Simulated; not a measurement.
Wanted: a high index with no absorption in the visible (onset over 3.2 eV), as computed with an electronic-structure code, PBEsol, independent particles, without spin-orbit coupling.

Q: Which candidate fits best?
A. AlAs (F-43m)
B. Cs2CdCl4 (I4/mmm)
C. SnS (Pnma)
D. MoSe2 (P6_3/mmc)
E. GeS (Pnma)

A: B. Cs2CdCl4: onset 3.85 eV, n(1550 nm) = 1.81, ε∞ 3.27/3.28; AlAs: onset 2.04 eV, n(1550 nm) = 3.24, ε∞ 10.17; SnS: onset 1.21 eV, n(1550 nm) = 4.26, ε∞ 16.35/18.47/16.30; MoSe2: onset 1.38 eV, n(1550 nm) = 4.35, ε∞ 17.43/10.71; GeS: onset 1.45 eV, n(1550 nm) = 4.06, ε∞ 15.26/15.10/14.39. Onset means α over 10⁴ cm⁻¹ along the first axis, or the direct gap if that lies higher, at a semilocal gap, which is as a rule too small; an indirect gap lets a real crystal absorb weakly lower down.

Wall times in the study that this comes from, which may hold more runs than are used here (cutoff 420 eV), on shared hosts:

| run | level | formula | atoms | k-mesh | dense mesh | hardware | wall time |
| --- | --- | --- | --- | --- | --- | --- | --- |
| SCF and bands | PBE | AlAs | 2 | 7×7×7 | – | 4 threads of Arm Neoverse V1 | 1.2 s |
| SCF and optical response | PBEsol | AlAs | 2 | 7×7×7 | 10×10×10 | 4 threads of Arm Neoverse V1 | 9.3 s |
| SCF and optical response | PBEsol | SnS | 8 | 2×6×5 | 4×6×6 | 8 threads of Arm Neoverse V1 | 1.9 min |
| SCF and bands | PBE | MoSe2 | 6 | 8×8×2 | – | 4 threads of Arm Neoverse V2 | 4.5 s |
| SCF and optical response | PBEsol | MoSe2 | 6 | 8×8×2 | 9×9×2 | 4 threads of Arm Neoverse V2 | 97 s |
| SCF and bands | PBEsol | GeS | 8 | 3×7×6 | – | 4 threads of Intel Xeon at 2.50GHz (Skylake/Cascade Lake) | 14 s |
| SCF and optical response | PBEsol | GeS | 8 | 3×7×6 | 2×6×6 | 4 threads of Intel Xeon at 2.50GHz (Skylake/Cascade Lake) | 2.2 min |
| SCF and bands | PBEsol | Cs2CdCl4 | 7 | 7×7×7 | – | 4 threads of Intel Xeon at 2.50GHz (Skylake/Cascade Lake) | 25 s |
| SCF and optical response | PBEsol | Cs2CdCl4 | 7 | 7×7×7 | 6×6×6 | 4 threads of Intel Xeon at 2.50GHz (Skylake/Cascade Lake) | 2.7 min |
